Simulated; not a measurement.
# Magnetic state of Ti3Al from several starts

Wanted: the moments of Ti3Al and the energy of each order that was tried.

Main program and level: unnamed code; LDA; plane-wave spin-polarised DFT, collinear, default PAW files, self-consistent single point.

### 1. The structure

The structure is cubic, space group Fm-3m (No. 225). The conventional cell has a = 6.464 Å, b = 6.464 Å, c = 6.464 Å, α = 90.00°, β = 90.00°, γ = 90.00°. Nearest to Ti lie 4 Ti at 2.80 Å and 4 Al at 2.80 Å. Ti has 8 Ti at 2.80 Å nearest. Nearest to Al lie 8 Ti at 2.80 Å. Farther neighbours are not listed.

### 2. Order 1, typed as ferro +++

The first start has every moment pointing the same way.

File input.yaml:

```yaml
crystal:
  lattice:
    - [0.0, 3.231781, 3.231781]
    - [3.231781, 0.0, 3.231781]
    - [3.231781, 3.231781, 0.0]
  atoms:
    - { symbol: Ti, position: [0.75, 0.75, 0.75], spin: 1.0 }
    - { symbol: Ti, position: [0.25, 0.25, 0.25], spin: 1.0 }
    - { symbol: Ti, position: [0.0, 0.0, 0.0], spin: 1.0 }
    - { symbol: Al, position: [0.5, 0.5, 0.5] }
magnetization:
  spin_polarized: true
kpoints:
  mp_grid: { grid: [12, 12, 12] }
hamiltonian:
  xc: lda
scf:
  occupations: { method: fermi_dirac, width: 0.1 }
checkpoint:
  write: ground.run
  compress: false
  write_wavefunctions: false
  write_every: 100000
```

Command:

```bash
$ dft run input.yaml --threads 2 --pin off --max-ram 5120MiB --backend cpu --events-out ev --progress --plain --runs-dir out
```

Numbers of over 12 decimals in the logs are rounded to 6 here.

The log of the run:

```text
Engine: dft, aarch64-unknown-linux-gnu
Pseudopotentials: kind: paw
Pseudopotential: Ti, paw, valence charge 12, recommended cutoff 420 eV (normal), Ti.paw
Pseudopotential: Al, paw, valence charge 3, recommended cutoff 420 eV (normal), Al.paw
Functional definition: SPW92
  exchange = slater_x
  correlation = pw_c
Crystal: 4 atoms, lattice volume = 67.508 Å³
Basis set: ecut = 420 eV, 1363 PW (Γ)
Bands: 26, of which v1, the nominal top of the filled ones, is band 20 counted from 1 (19 counted from 0)
Symmetry: 48 space group operations
Space group: Fm-3m (ITA 225), of the structure as read, at distance tolerance 4.1e-5 Å
Magnetic group: BNS 225.116 (UNI 1618), of the structure as read, at distance tolerance 4.1e-5 Å
k-points: 72 of 1728
Non-local potential: Ti, projectors of the file, l = 0: 3, l = 1: 2, l = 2: 3, l = 3: 1
Non-local potential: Al, projectors of the file, l = 0: 2, l = 1: 2, l = 2: 1
PAW form: soft (Blöchl's): semilocal exchange-correlation on the pseudo side does not see the compensation charge
PAW frozen core: Ti, regenerated for the run's functional, and the local potential with it (the file was generated under x = pbe(κ = 0.804, μ = 0.219515), c = pbe(β = 0.066725))
PAW frozen core: Al, regenerated for the run's functional, and the local potential with it (the file was generated under x = pbe(κ = 0.804, μ = 0.219515), c = pbe(β = 0.066725))
PAW one-centre angular grid: Ti, 590 points (default); XC on 64 Gauss nodes
PAW one-centre angular grid: Al, 110 points (default); XC on 64 Gauss nodes
Initial density: superposition of atomic densities (chi_scale 0.1, normalization cell)
Starting moments: Σ|m| = 3 μB on 3 of 4 sites
Initial wavefunctions: pseudopotential atomic-orbital guess
Functional: x = slater, c = lda
SCF iter   1: F=—  HF=-7865.285366 eV  |F-HF|=—  |Δ(HF+E_count)|=         —  Δρ=5.66e-2 (↑5.66e-2 ↓1.94e-2)  dr2=1.69e0  dr2_m=7.41e-1  M=1.024 μB ∫|m|=1.098 μB  β_m=0.30  ethr=3.10e-3  ⟨swp⟩=4.9  Hψ=13913  notcnv=0
Mixer restart at iter 1: flushing history
preconditioner: auto → Kerker (q_TF=auto, 2.490 Å⁻¹)  [metal: Δε(μ)=0.006 eV  Ē_g=3.894 eV  σ=0.100 eV  W_gap=0.01  n_scr=14 (ndim 8)  ℏωp=17.5 eV  f_vac=0.000  D(μ)=6.13/eV (n_scr^D=64)]
spin=Collinear: Kerker preconditioning applied to the charge; magnetization (m = ρ↑ − ρ↓) channel mixes plain (no charge-response kernel on spin).
SCF iter   2: F=—  HF=-7864.430101 eV  |F-HF|=—  |Δ(HF+E_count)|=   8.55e-1  Δρ=3.60e-2 (↑3.60e-2 ↓1.63e-2)  dr2=5.71e-1  dr2_m=3.61e-1  M=1.055 μB ∫|m|=1.113 μB  β_m=0.55  ethr=3.10e-3  ⟨swp⟩=2.1  Hψ=5946  notcnv=0
SCF iter   3: F=—  HF=-7864.315522 eV  |F-HF|=—  |Δ(HF+E_count)|=   1.15e-1  Δρ=7.86e-3 (↑5.89e-3 ↓7.86e-3)  dr2=5.56e-2  dr2_m=2.19e-2  M=0.992 μB ∫|m|=1.019 μB  β_m=0.77  ethr=1.46e-3  ⟨swp⟩=3.0  Hψ=6495  notcnv=0
SCF iter   4: F=—  HF=-7864.377442 eV  |F-HF|=—  |Δ(HF+E_count)|=   6.19e-2  Δρ=9.70e-4 (↑9.70e-4 ↓9.63e-4)  dr2=2.55e-3  dr2_m=1.25e-4  M=0.882 μB ∫|m|=0.895 μB  β_m=0.89  ethr=1.42e-4  ⟨swp⟩=2.1  Hψ=6264  notcnv=0
SCF iter   5: F=—  HF=-7864.379103 eV  |F-HF|=—  |Δ(HF+E_count)|=   1.66e-3  Δρ=6.70e-4 (↑6.70e-4 ↓3.88e-4)  dr2=4.36e-4  dr2_m=1.17e-4  M=0.850 μB ∫|m|=0.861 μB  β_m=0.94  ethr=6.53e-6  ⟨swp⟩=2.5  Hψ=7084  notcnv=0
SCF iter   6: F=—  HF=-7864.379105 eV  |F-HF|=—  |Δ(HF+E_count)|=   2.02e-6  Δρ=4.23e-4 (↑4.06e-4 ↓4.23e-4)  dr2=2.27e-4  dr2_m=4.87e-5  M=0.828 μB ∫|m|=0.839 μB  β_m=0.89  ethr=1.12e-6  ⟨swp⟩=2.9  Hψ=7356  notcnv=0
SCF iter   7: F=—  HF=-7864.379267 eV  |F-HF|=—  |Δ(HF+E_count)|=   1.62e-4  Δρ=3.64e-4 (↑3.64e-4 ↓2.28e-4)  dr2=2.47e-5  dr2_m=5.30e-5  M=0.816 μB ∫|m|=0.826 μB  β_m=0.95  ethr=5.82e-7  ⟨swp⟩=2.9  Hψ=7481  notcnv=0
SCF iter   8: F=—  HF=-7864.379293 eV  |F-HF|=—  |Δ(HF+E_count)|=   2.60e-5  Δρ=2.12e-4 (↑1.61e-4 ↓2.12e-4)  dr2=7.81e-6  dr2_m=2.01e-5  M=0.788 μB ∫|m|=0.798 μB  β_m=0.97  ethr=6.34e-8  ⟨swp⟩=2.0  Hψ=6526  notcnv=0
SCF iter   9: F=—  HF=-7864.379292 eV  |F-HF|=—  |Δ(HF+E_count)|=   1.28e-6  Δρ=1.54e-4 (↑1.54e-4 ↓6.60e-5)  dr2=4.59e-5  dr2_m=1.35e-6  M=0.744 μB ∫|m|=0.753 μB  β_m=0.99  ethr=2.00e-8  ⟨swp⟩=2.6  Hψ=7261  notcnv=0
SCF iter  10: F=—  HF=-7864.379307 eV  |F-HF|=—  |Δ(HF+E_count)|=   1.56e-5  Δρ=2.41e-5 (↑2.13e-5 ↓2.41e-5)  dr2=8.77e-7  dr2_m=1.71e-7  M=0.741 μB ∫|m|=0.750 μB  β_m=0.99  ethr=2.00e-8  ⟨swp⟩=2.0  Hψ=6588  notcnv=0
SCF iter  11: F=—  HF=-7864.379307 eV  |F-HF|=—  |Δ(HF+E_count)|=   1.98e-7  Δρ=9.87e-6 (↑9.87e-6 ↓8.80e-6)  dr2=3.42e-7  dr2_m=2.94e-9  M=0.738 μB ∫|m|=0.747 μB  β_m=1.00  ethr=2.25e-9  ⟨swp⟩=3.0  Hψ=7441  notcnv=0
SCF iter  12: F=—  HF=-7864.379307 eV  |F-HF|=—  |Δ(HF+E_count)|=   1.70e-7  Δρ=3.48e-6 (↑3.48e-6 ↓3.06e-6)  dr2=3.92e-8  dr2_m=4.01e-10  M=0.738 μB ∫|m|=0.747 μB  β_m=0.96  ethr=8.76e-10  ⟨swp⟩=2.0  Hψ=4540  notcnv=0
SCF iter  13: F=—  HF=-7864.379307 eV  |F-HF|=—  |Δ(HF+E_count)|=   9.67e-9  Δρ=6.19e-7 (↑2.50e-7 ↓6.19e-7)  dr2=4.27e-10  dr2_m=5.84e-11  M=0.737 μB ∫|m|=0.746 μB  β_m=0.94  ethr=1.01e-10  ⟨swp⟩=2.1  Hψ=4909  notcnv=0
SCF iter  14: F=-7864.379307 eV  HF=-7864.379307 eV  |F-HF|=5.00e-11  |Δ(HF+E_count)|=  3.73e-11  Δρ=1.40e-7 (↑1.40e-7 ↓1.15e-7)  dr2=5.77e-11  dr2_m=2.48e-12  M=0.737 μB ∫|m|=0.746 μB  ethr=1.09e-12  ⟨swp⟩=1.0  Hψ=10676  notcnv=0
SCF 1 converged in 14 iterations: F = -7864.379307 eV  dr2 = 5.77e-11
  greatest PAW one-centre occupation: 0.999 electrons in one spin orbital (limit 2), on the Ti atom at site 2 (counted from 0), in its partial waves of l = 0
SCF converged after 14 iterations
Magnetization: 0.7373 μB (19.8687 up, 19.1313 down)
Absolute magnetization: 0.7461 μB (∫|ρ↑−ρ↓|, with the PAW one-centre terms)
Spin contamination: 0.0131 ħ² per cell (⟨S²⟩ above its minimum at these occupations)
Per-site moments (μB) at R_I (Å): [(0.095305, 1.154507), (0.095305, 1.154507), (0.374834, 1.154507), (-0.00389133, 1.154507)]
Free energy (F): -7864.379307 eV
Harris-Foulkes:  -7864.379307 eV  (|F-HF|=5.00e-11)
Internal energy: -7864.149713 eV  (E = F + TS)
E sigma→0 (E₀):  -7864.264510 eV
Entropy (-TS):   -0.229594 eV (-57.399 meV/atom)
Fermi energy:    11.660683 eV
--- Per-component energies (eV) ---
  E_band       = -494.056218
  E_kinetic    = 840.408342
  E_local      = -2834.501208  (includes V_loc(G=0)·N_el)
  E_nonlocal   = 48.799024
  E_hartree    = 1182.564720
  E_xc         = -328.835448
  E_vxc        = -393.593602  (∫ρ·V_xc dr)
  E_paw        = -3441.223126  (= ΣΔE_a)
  E_vpaw       = -520.298515  (= ΣTr[D̂ρ^β])
  E_aug_tail   = 0.000307  (compensation charges beyond the density's cutoff)
  E_ewald      = -3332.395894
  E_core_change = 1.033568  (= ΣΔE_core)
  E_smearing   = -0.229594  (= −TS)
  E_closure    = -0.000000  (closes the sum)
  Σ components = -7864.379307   (vs F -7864.379307, Δ=0.00e0)
```

Elapsed: 9.6 s, on 2 threads of Arm Neoverse V2, shared host; peak memory 0.49 GiB.

Site moment by atom:

| atom | site moment (μB) |
| --- | --- |
| Ti1 | 0.095 |
| Ti2 | 0.095 |
| Ti3 | 0.375 |
| Al4 | -0.004 |

The run ends ferromagnetic, with moments up to 0.375 μB; some typed moments fell under 0.15 μB.

### 3. Run 2 (antiferro q=(0,0,1/2) +−−+−+)

Wavevectors q are in fractions of the reciprocal vectors of the first cell as typed.

Now an order with opposed moments, at the same cutoff and smearing.

This order needs a doubled cell of 8 atoms.

input.yaml, the sections that differ from step 2:

```yaml
crystal:
  lattice:
    - [0.0, 3.231781, 3.231781]
    - [3.231781, 0.0, 3.231781]
    - [6.463562, 6.463562, 0.0]
  atoms:
    - { symbol: Ti, position: [0.75, 0.75, 0.375], spin: 1.0 }
    - { symbol: Ti, position: [0.75, 0.75, 0.875], spin: -1.0 }
    - { symbol: Ti, position: [0.25, 0.25, 0.125], spin: -1.0 }
    - { symbol: Ti, position: [0.25, 0.25, 0.625], spin: 1.0 }
    - { symbol: Ti, position: [0.0, 0.0, 0.0], spin: -1.0 }
    - { symbol: Ti, position: [0.0, 0.0, 0.5], spin: 1.0 }
    - { symbol: Al, position: [0.5, 0.5, 0.25] }
    - { symbol: Al, position: [0.5, 0.5, 0.75] }
kpoints:
  mp_grid: { grid: [12, 12, 6] }
# magnetization, hamiltonian, scf, checkpoint: as in step 2
```

The log of the run:

```text
[...]
Crystal: 8 atoms, lattice volume = 135.016 Å³
Basis set: ecut = 420 eV, 2671 PW (Γ)
Bands: 51, of which v1, the nominal top of the filled ones, is band 39 counted from 1 (38 counted from 0)
Symmetry: 12 space group operations
[...]
k-points: 98 of 864
[...]
Starting moments: Σ|m| = 6 μB on 6 of 8 sites
Starting magnetic order: antiferromagnet; a translation exchanges its spin sublattices: spin-degenerate at every k-point
[...]
SCF iter   1: F=—  HF=-15730.553234 eV  |F-HF|=—  |Δ(HF+E_count)|=         —  Δρ=4.36e-2 (↑4.36e-2 ↓4.36e-2)  dr2=3.34e0  dr2_m=1.63e0  M=0.000 μB ∫|m|=1.737 μB  β_m=0.30  ethr=3.10e-3  ⟨swp⟩=5.9  Hψ=20189  notcnv=0
[...]
SCF iter  16: F=-15728.756849 eV  HF=-15728.756849 eV  |F-HF|=3.46e-9  |Δ(HF+E_count)|=  9.53e-10  Δρ=6.24e-7 (↑6.24e-7 ↓6.24e-7)  dr2=3.64e-9  dr2_m=9.94e-13  M=0.000 μB ∫|m|=0.000 μB  ethr=5.72e-12  ⟨swp⟩=1.0  Hψ=12273  notcnv=0
SCF 1 converged in 16 iterations: F = -15728.756849 eV  dr2 = 3.64e-9
[...]
the search or the solves at the SCF's close seem to have found levels that the self-consistency loop had missed (the run counts 2). By its estimate they hold under 1e-12 electrons; where the run keeps them, the occupations were computed again with them
WARN: the starting moments were not kept: the SCF closed with an absolute magnetisation of 5.8e-5 μB, where they sum to 6 μB in size (6 sites). That is at most 0.1 of that sum. Measured as dr2_m measures the in/out step, that magnetisation stands 3.3e-10 eV from none, at or under the dr2_threshold of 1.0e-7 eV: it is no larger than a step whose dr2_m would equal this threshold. The system may hold no moment; this SCF [...]
SCF converged after 16 iterations
Magnetization: 0.0000 μB (39.0000 up, 39.0000 down)
Absolute magnetization: 0.0001 μB (∫|ρ↑−ρ↓|, with the PAW one-centre terms)
[...]
Per-site moments (μB) at R_I (Å): [(1.9672536160773033e-6, 1.154507), (-1.9672536160773003e-6, 1.154507), (-1.967253616077304e-6, 1.154507), (1.967253616077302e-6, 1.154507), (-1.627863748518622e-5, 1.154507), (1.627863748518622e-5, 1.154507), (0, 1.154507), (0, 1.154507)]
Free energy (F): -15728.756849 eV
[...]
Internal energy: -15728.272694 eV  (E = F + TS)
E sigma→0 (E₀):  -15728.514771 eV
Entropy (-TS):   -0.484155 eV (-60.519 meV/atom)
Fermi energy:    11.659338 eV
[...]
--- Band table (eV; the first three rows and the last of 196) ---
  k-point 0 ↑: bands = [... 35 lower, 11.3553, 11.3553, 11.6273, 11.6273, 11.6945, 11.6945, 11.6945, 12.4337, ... 8 higher]
  k-point 1 ↑: bands = [... 35 lower, 11.2952, 11.2952, 11.5980, 11.5980, 11.6441, 11.6777, 11.6777, 12.6205, ... 8 higher]
  k-point 2 ↑: bands = [... 35 lower, 11.1036, 11.1461, 11.4743, 11.5711, 11.5711, 11.6356, 11.6356, 12.9545, ... 8 higher]
  k-point 97 ↓: bands = [... 35 lower, 11.2884, 11.6111, 11.6111, 11.8707, 11.8707, 12.1748, 12.1748, 12.3247, ... 8 higher]
```

Run time: 1.8 min. Hardware: 2 threads; peak memory 1.4 GiB.

The site moment vanishes on all atoms.

The run ends non-magnetic by the rule used here (no moment over 0.15 μB; the largest is 0.000), 0.221 meV an atom above the first run in free energy.

### 4. Order 3, typed as antiferro q=(0,1/2,1/2) +−−++−

The density is converged from the given moments; the state reached depends on that start.

The cell is doubled to 8 atoms to hold this order.

This run holds the same structure in another cell (b 4.570 → 9.141 Å, c 9.141 → 7.916 Å, α 60.0 → 30.0°, β 60.0 → 54.7°).

input.yaml, the sections that differ from step 3:

```yaml
crystal:
  lattice:
    - [0.0, 3.231781, 3.231781]
    - [6.463562, 0.0, 6.463562]
    - [6.463562, 3.231781, 3.231781]
  atoms:
    - { symbol: Ti, position: [0.75, 0.0, 0.75], spin: 1.0 }
    - { symbol: Ti, position: [0.75, 0.5, 0.75], spin: -1.0 }
    - { symbol: Ti, position: [0.25, 0.0, 0.25], spin: -1.0 }
    - { symbol: Ti, position: [0.25, 0.5, 0.25], spin: 1.0 }
    - { symbol: Ti, position: [0.0, 0.0, 0.0], spin: 1.0 }
    - { symbol: Ti, position: [0.0, 0.5, 0.0], spin: -1.0 }
    - { symbol: Al, position: [0.5, 0.0, 0.5] }
    - { symbol: Al, position: [0.5, 0.5, 0.5] }
kpoints:
  mp_grid: { grid: [12, 6, 12] }
# magnetization, hamiltonian, scf, checkpoint: as in step 3
```

The log of the run:

```text
[...]
Crystal: 8 atoms, lattice volume = 135.016 Å³
Basis set: ecut = 420 eV, 2661 PW (Γ)
Bands: 51, of which v1, the nominal top of the filled ones, is band 39 counted from 1 (38 counted from 0)
Symmetry: 8 space group operations
[...]
k-points: 100 of 864 (time reversal used)
[...]
Starting moments: Σ|m| = 6 μB on 6 of 8 sites
[...]
k-point 0 ↑: bands = [... 35 lower, 11.1011, 11.5551, 11.5551, 11.5553, 11.6945, 11.6945, 11.6945, 12.7855, ... 8 higher]
  k-point 1 ↑: bands = [... 35 lower, 11.1524, 11.4039, 11.6118, 11.6441, 11.6777, 11.6777, 11.7087, 12.6799, ... 8 higher]
  k-point 2 ↑: bands = [... 35 lower, 11.2750, 11.2838, 11.4743, 11.6356, 11.6356, 11.7002, 11.8874, 12.5313, ... 8 higher]
  k-point 99 ↓: bands = [... 35 lower, 11.4004, 11.4004, 11.4004, 11.7329, 11.7329, 12.2821, 12.2821, 12.2821, ... 8 higher]
[key lines of the parts left out:]
SCF converged after 14 iterations
Magnetization: 0.0000 μB (39.0000 up, 39.0000 down)
Free energy (F): -15728.756849 eV
Fermi energy:    11.659345 eV
```

The job ended after 2.5 min (2 threads; peak memory 1.3 GiB; 4.9 min of CPU time).

The site moment vanishes on all atoms.

The run ends non-magnetic by the rule used here (no moment over 0.15 μB; the largest is 0.000), 0.221 meV an atom above the first run in free energy.

### 5. Start 4: antiferro q=(0,1/2,1/2) +−+−+−

The density is converged from the given moments; the state reached depends on that start.

This order needs a doubled cell of 8 atoms.

input.yaml, as its differences from that of step 4:

```diff
@@ -8,4 +8,4 @@
     - { symbol: Ti, position: [0.75, 0.5, 0.75], spin: -1.0 }
-    - { symbol: Ti, position: [0.25, 0.0, 0.25], spin: -1.0 }
-    - { symbol: Ti, position: [0.25, 0.5, 0.25], spin: 1.0 }
+    - { symbol: Ti, position: [0.25, 0.0, 0.25], spin: 1.0 }
+    - { symbol: Ti, position: [0.25, 0.5, 0.25], spin: -1.0 }
     - { symbol: Ti, position: [0.0, 0.0, 0.0], spin: 1.0 }
```

The log of the run:

```text
[...]
Crystal: 8 atoms, lattice volume = 135.016 Å³
Basis set: ecut = 420 eV, 2661 PW (Γ)
Bands: 51, of which v1, the nominal top of the filled ones, is band 39 counted from 1 (38 counted from 0)
[... 1 set-up line as in the run before ...]
[...]
k-points: 172 of 864
[...]
Starting moments: Σ|m| = 6 μB on 6 of 8 sites
[...]
k-point 0 ↑: bands = [... 35 lower, 11.1011, 11.5551, 11.5551, 11.5553, 11.6945, 11.6945, 11.6945, 12.7855, ... 8 higher]
  k-point 1 ↑: bands = [... 35 lower, 11.1524, 11.4039, 11.6118, 11.6441, 11.6777, 11.6777, 11.7087, 12.6799, ... 8 higher]
  k-point 2 ↑: bands = [... 35 lower, 11.2750, 11.2838, 11.4743, 11.6356, 11.6356, 11.7002, 11.8874, 12.5313, ... 8 higher]
  k-point 171 ↓: bands = [... 35 lower, 11.3055, 11.4767, 11.4767, 11.5771, 11.5771, 11.9665, 11.9665, 12.4083, ... 8 higher]
[key lines of the parts left out:]
SCF converged after 14 iterations
Magnetization: 0.0000 μB (39.0000 up, 39.0000 down)
Free energy (F): -15728.756849 eV
Fermi energy:    11.659343 eV
```

It took 2.5 min on 2 threads; peak memory 2.2 GiB.

The run ends non-magnetic by the rule used here (no moment over 0.15 μB; the largest is 0.000), 0.221 meV an atom above the first run in free energy.

### 6. Start 5: antiferro q=(0,0,1/2) +−+−+−

The cell is doubled to 8 atoms to hold this order.

input.yaml, the sections that differ from step 5:

```yaml
crystal:
  lattice:
    - [0.0, 3.231781, 3.231781]
    - [3.231781, 0.0, 3.231781]
    - [6.463562, 6.463562, 0.0]
  atoms:
    - { symbol: Ti, position: [0.75, 0.75, 0.375], spin: 1.0 }
    - { symbol: Ti, position: [0.75, 0.75, 0.875], spin: -1.0 }
    - { symbol: Ti, position: [0.25, 0.25, 0.125], spin: 1.0 }
    - { symbol: Ti, position: [0.25, 0.25, 0.625], spin: -1.0 }
    - { symbol: Ti, position: [0.0, 0.0, 0.0], spin: 1.0 }
    - { symbol: Ti, position: [0.0, 0.0, 0.5], spin: -1.0 }
    - { symbol: Al, position: [0.5, 0.5, 0.25] }
    - { symbol: Al, position: [0.5, 0.5, 0.75] }
kpoints:
  mp_grid: { grid: [12, 12, 6] }
# magnetization, hamiltonian, scf, checkpoint: as in step 5
```

The log of the run:

```text
[...]
Crystal: 8 atoms, lattice volume = 135.016 Å³
Basis set: ecut = 420 eV, 2671 PW (Γ)
Bands: 51, of which v1, the nominal top of the filled ones, is band 39 counted from 1 (38 counted from 0)
Symmetry: 6 space group operations
[...]
k-points: 98 of 864 (time reversal used)
[...]
Starting moments: Σ|m| = 6 μB on 6 of 8 sites
[...]
k-point 0 ↑: bands = [... 35 lower, 11.3553, 11.3553, 11.6273, 11.6273, 11.6945, 11.6945, 11.6945, 12.4337, ... 8 higher]
  k-point 1 ↑: bands = [... 35 lower, 11.2952, 11.2952, 11.5980, 11.5980, 11.6441, 11.6777, 11.6777, 12.6205, ... 8 higher]
  k-point 2 ↑: bands = [... 35 lower, 11.1036, 11.1461, 11.4743, 11.5711, 11.5711, 11.6356, 11.6356, 12.9545, ... 8 higher]
  k-point 97 ↓: bands = [... 35 lower, 11.2884, 11.6111, 11.6111, 11.8707, 11.8707, 12.1748, 12.1748, 12.3247, ... 8 higher]
[key lines of the parts left out:]
SCF converged after 16 iterations
Magnetization: 0.0000 μB (39.0000 up, 39.0000 down)
Free energy (F): -15728.756849 eV
Fermi energy:    11.659345 eV
```

Wall time 3.1 min (2 threads); peak memory 1.3 GiB; 6.1 min of CPU time.

The run ends non-magnetic by the rule used here (no moment over 0.15 μB; the largest is 0.000), 0.221 meV an atom above the first run in free energy.

### 7. The states side by side

Lowest of the starts tried; no proof of the ground state; magnetic atoms are those with over 0.1 μB in the lowest state with moments; «order kept» is no where a typed moment turned over or fell under 0.15 μB. Ranking, by row:

```
                   typed order    final state  order kept  energy over the lowest (meV an atom)  energy (meV a magnetic atom)  largest moment (μB)  net moment (μB a cell)  atoms
                     ferro +++  ferromagnetic          no                                     0                             0                0.375                   0.737      4
antiferro q=(0,1/2,1/2) +-+-+-   non-magnetic          no                                 0.221                         0.883                    0                       0      8
antiferro q=(0,1/2,1/2) +--++-   non-magnetic          no                                 0.221                         0.883                    0                       0      8
  antiferro q=(0,0,1/2) +-+-+-   non-magnetic          no                                 0.221                         0.883                    0                       0      8
  antiferro q=(0,0,1/2) +--+-+   non-magnetic          no                                 0.221                         0.883                    0                       0      8
```

### 8. Outcome

```
lowest state found                : ferromagnetic (typed ferro +++)
largest site moment in that state : 0.375 μB
net moment a cell in that state   : 0.74 μB
next state                        : non-magnetic, 0.883 meV a magnetic atom higher
```

**Reading.** Of the runs that finished, the ferromagnetic state from the start «ferro +++» lies lowest, with moments up to 0.375 μB, 0.88 meV a magnetic atom below the next, a non-magnetic state. That difference is the free energy gained by forming the moments at this smearing; at zero width it is larger. These are free energies at a smearing of 0.1 eV; extrapolated to zero width the step to the next state is 7.12 meV a magnetic atom.

Caveats: Only free energies at a smearing of 0.1 eV are compared; with states at the Fermi level the differences shift at zero width. Only 2 distinct collinear end states were compared; further patterns, canted and longer-period orders are not in the ranking. The cell is a computed entry of a database, at its computed volume; whether it is the phase that this substance takes at low temperature was not checked, so the results belong to this structure alone.

[Logs and program files are shortened in this print: banners, set-up blocks, solver, clock and traceback lines can be left out without a mark of their own.]

[Logs are printed without paths, hosts, clocks, repeated set-up lines and the standing remarks that a program may print on its own settings, such as how far it seeks lower states.]

[Hosts, paths, dates, database ids (printed as entryN), source tags and the programs' standing remarks are cut or masked in the printed files.]

[Where a cell is said to come from a database of computed structures, the database is the Materials Project.]
